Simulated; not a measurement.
Computed results, one entry a study.

## λ, α²F and ρ(T) of Gd (P6_3/mmc)

It takes space group P6_3/mmc (No. 194, hexagonal). Conventional cell: a = 3.639 Å, b = 3.639 Å, c = 5.711 Å, α = 90.00°, β = 90.00°, γ = 120.00°. Gd has 12 Gd at 3.55 to 3.64 Å nearest.

```xyz
2
Lattice="3.6391 0.0000 0.0000 -1.8195 3.1515 0.0000 0.0000 0.0000 5.7110" Properties=species:S:1:pos:R:3 pbc="T T T"
Gd    0.0000    2.1010    1.4278
Gd    1.8195    1.0505    4.2833
```

```yaml
method: DFT PBE, scalar-relativistic, plane waves, norm-conserving pseudopotentials, 4f of the trivalent lanthanide in the core
program: unnamed code
settings_of_one_run: cutoff 707.496 eV, 12×12×6 k-mesh, Methfessel-Paxton occupations, smearing width 0.2 eV, 18×18×12 scattering mesh, 3×3×2 q-mesh
cost: 8 runs, 21 min in all on 4 threads of Arm Neoverse V2, shared host (the runs of this entry)
notes: This run has no spin polarisation, although Gd can carry a moment. The program’s warnings: eigensolver not converged. The resistivity is not converged: the component that moves most changes by 20 % between the two finest meshes at 300 K. At 800 K the mean free path from ρℓ/ρ falls to about 0.55 nm in the direction where it is shortest, a few atomic spacings, where real metals begin to saturate below the Boltzmann values. In the run quoted no mode is imaginary at the wavevectors of the 3×3×2 mesh; wavevectors off that mesh are interpolated. Only scattering by harmonic phonons counts; impurities, grain boundaries and thermal expansion are left out.
run: PBE, q 3×3×2, k 12×12×6, scattering 18×18×12
coupling_constant_lambda: 0.914
log_mean_phonon_energy_omega_log: 7.58 meV
states_at_the_fermi_level: 1.83 states/eV/spin/cell
resistivity_at_300_k: 75.1, 75.1, 39.3 μΩ cm (xx, yy, zz)
drude_plasma_energy: 3.89, 3.89, 5.41 eV (xx, yy, zz)
resistivity_times_mean_free_path: 12.9, 12.9, 6.13 × 10⁻¹⁶ Ω m² (xx, yy, zz)
hall_coefficient_at_300_k: -1.8, -1.8, -31 (field along x, y, z) × 10⁻¹¹ m³/C
change_between_its_two_finest_scattering_meshes: λ 4 %, resistivity at 300 K 20 %
time_of_that_run: 9.3 min
```

On the last rung that gave a resistivity at the base settings (q 3×3×2, k 12×12×6, scattering 18×18×12), Gd (P6_3/mmc) has λ = 0.91 and a phonon-limited resistivity of 63.2 μΩ cm at 300 K. Spin-disorder or residual scattering, left out here, can add to the phonon part.

[Logs are printed without paths, hosts, clocks, repeated set-up lines and the standing remarks that a program may print on its own settings, such as how far it seeks lower states.]

[Hosts, paths, dates, database ids (printed as entryN), source tags and the programs' standing remarks are cut or masked in the printed files.]
